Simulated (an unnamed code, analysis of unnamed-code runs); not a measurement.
# The vacancy V_C (C site 1) in SiC (F-43m) at charge +1, part 2 of 2

Aim: the structure, spin and electronic states of V_C (C site 1) in SiC (F-43m) with charge +1. The model is a cell of 250 host atoms with 1 C taken out.

unnamed code; plane-wave PAW DFT, LDA; relaxation and single points of a defect supercell at fixed charge in a uniform background.

So far: Set-up; Geometry, LDA.

### Step 3. Single point

Level of this step: plane-wave PAW DFT, LDA; single point of a charged defect supercell on the structure relaxed with LDA (unnamed code).

This run also reports how far each state near the gap is spread, and the spin density at the nuclei.

File qp1_M1.point/input.yaml:

```yaml
crystal:
  checkpoint: "../qp1_M1.relax_smeared.run"
  host: checkpoint
total_charge: 1
basis:
  ecutwfc: 420
  xc_grid: 2
hamiltonian:
  xc: lda
kpoints:
  mp_grid: { grid: [1, 1, 1] }
magnetization:
  spin_polarized: true
  initial_magnetization: 1
  spin_locking: { lock_magnetization: hard }
scf:
  occupations: { method: fermi_dirac, width: 0.01 }
  max_iter: 100
output:
  forces: true
  eigenvalues: true
  charged_corrections:
    epsilon: 7.01
    static_epsilon: 10.34
    defect_position: [0.45, 0.45, 0.45]
  eigenstates: { localisation: true }
  populations: true
  efg: {}
checkpoint:
  write: "../qp1_M1.point.run"
  compress: false
  write_wavefunctions: false
  write_every: 100000
```

On the command line:

```sh
> dft run input.yaml --threads 8 --pin off --max-ram 18841MiB --backend cpu --events-out ev --progress --plain --runs-dir out
```

Numbers of over 12 decimals in the logs are rounded to 6 here.

Output:

```text
[...]
Warning: at least one further symmetry operation maps every atom of the structure, as the run holds it, onto an atom to within 1.05e-5 (fractional), and is not used: to satisfy it, and what else the atoms miss by up to 2.00e-5, twice [...]
crystal.checkpoint: the structure is that of <dir>, a `relax` run, at its step 9: its result, under lda at a charge of 1 e; 249 atoms read, 0 with a starting moment; no density is read with it (checkpoint.read); crystal.structure_sha256 for this input is
[...]
Crystal: 249 atoms, lattice volume = 2535.155 Å³
Basis set: ecut = 420 eV, 49757 PW (Γ), exchange–correlation on 216×216×216 points (8 copies of the dense FFT grid, shifted against one another)
Bands: 747, of which v1, the nominal top of the filled ones, is band 498 counted from 1 (497 counted from 0)
Symmetry: 1 space group operations
[...]
k-points: 1
[...]
Starting moments: Σ|m| = 1 μB on 249 of 249 sites
[...]
SCF iter   1: F=—  HF=-106524.293275 eV  |F-HF|=—  |Δ(HF+E_count)|=         —  Δρ=7.85e-2 (↑7.82e-2 ↓7.85e-2)  dr2=7.58e2  dr2_m=1.21e-3  M=1.000 μB ∫|m|=1.000 μB  β_m=0.30  ethr=3.10e-3  ⟨swp⟩=5.0  Hψ=6128  notcnv=0  defer=408
[...]
spin=Collinear: Resta preconditioning applied to the charge; magnetization (m = ρ↑ − ρ↓) channel mixes plain (no charge-response kernel on spin).
SCF iter   2: F=—  HF=-106356.354262 eV  |F-HF|=—  |Δ(HF+E_count)|=    1.68e2  Δρ=4.29e-2 (↑4.27e-2 ↓4.29e-2)  dr2=2.25e2  dr2_m=6.97e-4  M=1.000 μB ∫|m|=1.000 μB  β_m=0.47  ethr=3.10e-3  ⟨swp⟩=3.0  Hψ=2724  notcnv=0  defer=479
[...]
SCF iter  10: F=-106284.294832 eV  HF=-106284.294832 eV  |F-HF|=3.88e-8  |Δ(HF+E_count)|=   1.47e-7  Δρ=5.47e-7 (↑5.47e-7 ↓4.92e-7)  dr2=5.91e-8  dr2_m=2.58e-10  M=1.000 μB ∫|m|=1.012 μB  ethr=1.01e-11  ⟨swp⟩=16.0  Hψ=10851  notcnv=0
SCF 1 converged in 10 iterations: F = -106284.294832 eV  dr2 = 5.91e-8
[...]
SCF converged after 10 iterations
Stability checked in part: among states of this total moment the steps that led to this state did not find it unstable. No probe was made; neither looks for a lower state of another moment (fixed_total_moment; see scf.lower_state_search)
Magnetization: 1.0000 μB (498.0000 up, 497.0000 down)
Absolute magnetization: 1.0165 μB (∫|ρ↑−ρ↓|, with the PAW one-centre terms)
[...]
Per-site moments (μB) at R_I (Å): [(0.000307476, 0.773225), (9.024934251592058e-5, 0.772543), (0.000851801, 0.772572), [... 246 left out ...]
Free energy (F): -106284.294832 eV
[...]
Internal energy: -106284.272889 eV  (E = F + TS)
E sigma→0 (E₀):  -106284.283860 eV
Entropy (-TS):   -0.021943 eV (-0.088 meV/atom)
Fermi energy:    11.231247 (↑ 11.231247, ↓ 10.360998) eV
[...]
--- Forces (eV/Å), atoms counted from 1 ---
  atom   1  Si    -0.00040109     0.00060711    -0.00000716
  atom   2  C      0.00003235    -0.00023157    -0.00000091
  [... 73 atoms left out ...]
  atom  76  C      0.00081106    -0.00122959    -0.00150189
  [... 9 atoms left out ...]
  atom  86  C      0.00012564     0.00013656     0.00063448
  [... 29 atoms left out ...]
  atom 116  C     -0.00081946     0.00038483    -0.00058048
  [... 7 atoms left out ...]
  atom 124  C     -0.00170478    -0.00115520     0.00048842
  atom 125  Si     0.00095802     0.00144421     0.00052344
  atom 126  Si    -0.00129533    -0.00123237     0.00035867
  [... 6 atoms left out ...]
  atom 133  C      0.00070717     0.00023241     0.00038330
  atom 134  Si     0.00188707    -0.00265917     0.00121385
  [... 38 atoms left out ...]
  atom 173  C     -0.00153325     0.00090554     0.00231607
  atom 174  Si     0.00030194    -0.00112056    -0.00174375
  [... 75 atoms left out ...]
  max |Σ_I F_I| component: 8.24e-6 eV/Å
--- PAW observables at the nuclei: V_zz in 10²¹ V/m², potentials from the cell's mean, atoms counted from 1 ---
  [... 150 lines on atoms farther from the defect left out ...]
  atom  76  C  V_zz =    +0.837042   η = 0.5157   by run symmetry: allowed
            electrostatic potential = -418.570696 V   contact ρ = 850.500811 e/Å³   contact ρ_s (e/Å³): all electrons +0.011858, valence +0.011375
  [... 18 lines on atoms farther from the defect left out ...]
  atom  86  C  V_zz =    +0.840202   η = 0.5097   by run symmetry: allowed
[...]
atom 116  C  V_zz =    +0.838225   η = 0.5136   by run symmetry: allowed
[...]
atom 124  C  V_zz =    +0.836927   η = 0.5154   by run symmetry: allowed
[...]
atom 125  Si V_zz =    +8.832683   η = 0.0006   by run symmetry: allowed
[...]
atom 126  Si V_zz =    +8.832530   η = 0.0006   by run symmetry: allowed
[...]
atom 133  C  V_zz =    +0.840121   η = 0.5096   by run symmetry: allowed
[...]
atom 134  Si V_zz =    +8.814294   η = 0.0002   by run symmetry: allowed
[...]
atom 173  C  V_zz =    +0.836866   η = 0.5164   by run symmetry: allowed
[...]
atom 174  Si V_zz =    +8.832361   η = 0.0006   by run symmetry: allowed
[...]
--- Charged-cell corrections in eV (Makov–Payne, q = +1.000 e, ε = 7.010 of the electrons, 10.340 with the ions) ---
[...]
E_corr1          = +0.217558  (monopole, q²α_M/2εL)
  F Makov-Payne    = n/a  (the rows are of the electrons' constant alone; dft place-levels tells what screens the charge)
[...]
--- Band table (eV) ---
[...]
--- Löwdin populations: 249 sites ---
  site symbol       q [e]    m [muB]
     0     Si      2.9507     0.0016
     1      C      4.9688     0.0007
  [... 73 atoms left out ...]
    75      C      4.9476     0.0011
  [... 9 atoms left out ...]
    85      C      4.9475     0.0010
  [... 29 atoms left out ...]
   115      C      4.9475     0.0010
  [... 7 atoms left out ...]
   123      C      4.9476     0.0011
   124     Si      3.1206     0.0092
   125     Si      3.1206     0.0094
  [... 6 atoms left out ...]
   132      C      4.9475     0.0010
   133     Si      3.1212     0.0083
  [... 38 atoms left out ...]
   172      C      4.9476     0.0011
   173     Si      3.1206     0.0094
  [... 75 atoms left out ...]
  spilling = 0.009663 (of n_electrons = 995.000000)
```

Elapsed: 2.7 min, on 8 threads of Arm Neoverse V1, shared host; peak memory 8.2 GiB.

States next to the filling edge at the first k-point, on the run's own zero (eigenstates.tsv). The participation number counts the atoms that a state is spread over, of 249; bands count from 0.

| spin | band | energy (eV) | occupation | participation | largest share on | share |
| --- | --- | --- | --- | --- | --- | --- |
| down | 491 | 9.063 | 1.00 | 126.6 | C225 | 0.02 |
| down | 492 | 9.063 | 1.00 | 127.2 | C110 | 0.02 |
| down | 493 | 9.063 | 1.00 | 119.5 | C145 | 0.02 |
| down | 494 | 9.469 | 1.00 | 160.3 | C42 | 0.01 |
| down | 495 | 9.469 | 1.00 | 161.0 | C241 | 0.01 |
| down | 496 | 9.469 | 1.00 | 159.7 | C42 | 0.01 |
| down | 497 | 11.254 | 0.00 | 188.0 | Si174 | 0.01 |
| down | 498 | 11.254 | 0.00 | 185.4 | Si125 | 0.02 |
| down | 499 | 11.255 | 0.00 | 196.9 | Si134 | 0.02 |
| down | 500 | 11.274 | 0.00 | 187.9 | Si87 | 0.01 |
| down | 501 | 11.274 | 0.00 | 187.8 | Si176 | 0.01 |
| up | 493 | 9.060 | 1.00 | 123.8 | C145 | 0.02 |
| up | 494 | 9.466 | 1.00 | 160.3 | C42 | 0.01 |
| up | 495 | 9.466 | 1.00 | 160.9 | C241 | 0.01 |
| up | 496 | 9.466 | 1.00 | 159.6 | C42 | 0.01 |
| up | 497 | 11.239 | 0.32 | 188.0 | Si174 | 0.01 |
| up | 498 | 11.239 | 0.32 | 185.2 | Si125 | 0.02 |
| up | 499 | 11.241 | 0.28 | 196.9 | Si134 | 0.02 |
| up | 500 | 11.262 | 0.04 | 188.0 | Si87 | 0.01 |
| up | 501 | 11.263 | 0.04 | 188.0 | Si176 | 0.01 |
| up | 502 | 11.310 | 0.00 | 195.7 | Si134 | 0.01 |
| up | 503 | 11.424 | 0.00 | 13.0 | Si125 | 0.23 |

Löwdin populations of the atoms near the centre, and their excess over far atoms of the same element, which can also hold differences between inequivalent host sites (the log counts sites from 0):

| atom | distance from the centre (Å) | electrons | excess |
| --- | --- | --- | --- |
| Si125 | 2.00 | 3.121 | 0.169 |
| Si134 | 2.00 | 3.121 | 0.170 |
| Si174 | 2.00 | 3.121 | 0.169 |
| Si126 | 2.00 | 3.121 | 0.169 |
| C124 | 3.05 | 4.948 | -0.022 |
| C76 | 3.05 | 4.948 | -0.022 |
| C116 | 3.05 | 4.948 | -0.022 |
| C133 | 3.05 | 4.947 | -0.022 |

The atoms' spheres hold 0.17 of the 1 μB, none over 0.01 μB.

Isotropic hyperfine couplings from the contact spin densities (Fermi contact term with core polarisation, no dipolar part), the largest:

| atom | isotope | distance from the centre (Å) | contact spin density (e/Å³) | A (MHz) |
| --- | --- | --- | --- | --- |
| C14 | 13C | 7.50 | 0.0557 | 9.3 |
| C62 | 13C | 7.50 | 0.0556 | 9.3 |
| C64 | 13C | 7.49 | 0.0543 | 9.1 |
| C54 | 13C | 7.50 | 0.0476 | 7.9 |
| C237 | 13C | 7.50 | 0.0459 | 7.7 |
| C189 | 13C | 7.50 | 0.0459 | 7.6 |
| C187 | 13C | 7.50 | 0.0449 | 7.5 |
| C30 | 13C | 6.12 | 0.0446 | 7.4 |
| C221 | 13C | 6.12 | 0.0445 | 7.4 |
| C225 | 13C | 6.12 | 0.0439 | 7.3 |

From the caveats of place-levels on the LDA run of this state at the zone centre alone, each cut to its opening words:

- charge +1 (1 μB): it parts from the run at its places by a charge that spreads by about 5 Å along one vector (2.2 Å or more is wide), by its potential at epsilon 7.01, taken for [...]
- charge +1 (1 μB): its only k-point is the zone centre, where a defect's energies can be off by tenths of an eV or more

### Step 4. Results

```
charge                                                                 : +1
total moment                                                           : 1.00 μB, locked in the input
energy gained in the first finished relaxation of this state as set up : 8.42 eV, from the randomly displaced start
largest displacement from the ideal sites                              : 0.13 Å
atoms nearest to the centre                                            : Si 2.00, Si 2.00, Si 2.00, Si 2.00, C 3.05, C 3.05, C 3.05, C 3.05, C 3.05, C 3.05, C 3.05, C 3.05, C 3.05, C 3.06 Å
states at the filling edge                                             : filled in part
```

In words: At charge +1 the cell relaxes by 8.42 eV from its start (a figure that depends in part on that start) in its first finished relaxation; after the last one (LDA) atoms stand up to 0.13 Å from the ideal sites. place-levels (LDA) holds charge +1 at 1 μB, and puts (+1/0) at 1.32 eV above the valence top, with a gap of 1.30 eV. The energy fell by 8.415 eV from the randomly displaced start; against the sites as typed, Si174 ends farthest off, by 0.13 Å, once the mean shift is taken out. Against a neutral run at the same places, place-levels reads the difference in charge as wide (5.04 Å where it is widest against the cell, wide from 2.16 Å); the carrier so read can be that of either run. Under LDA at the zone centre alone, some levels at the filling edge are filled in part, under a smearing of 0.01 eV. Under LDA the spin or a carrier reads as spread out; as far as it is, those hyperfine couplings shrink as the cell grows and aren't those of a centre alone. Keep in mind: LDA makes the gap too small and tends to spread out bound carriers.

[Logs are printed without paths, hosts, clocks, repeated set-up lines and the standing remarks that a program may print on its own settings, such as how far it seeks lower states.]

[Hosts, paths, dates, database ids (printed as entryN), source tags and the programs' standing remarks are cut or masked in the printed files.]

[A defect's name tells the site on which it was built; relaxed atoms can leave that site.]

[For some hosts the program warned that the k-mesh of the response run may be too coarse for force constants and the static dielectric constant; such warnings are not shown here.]
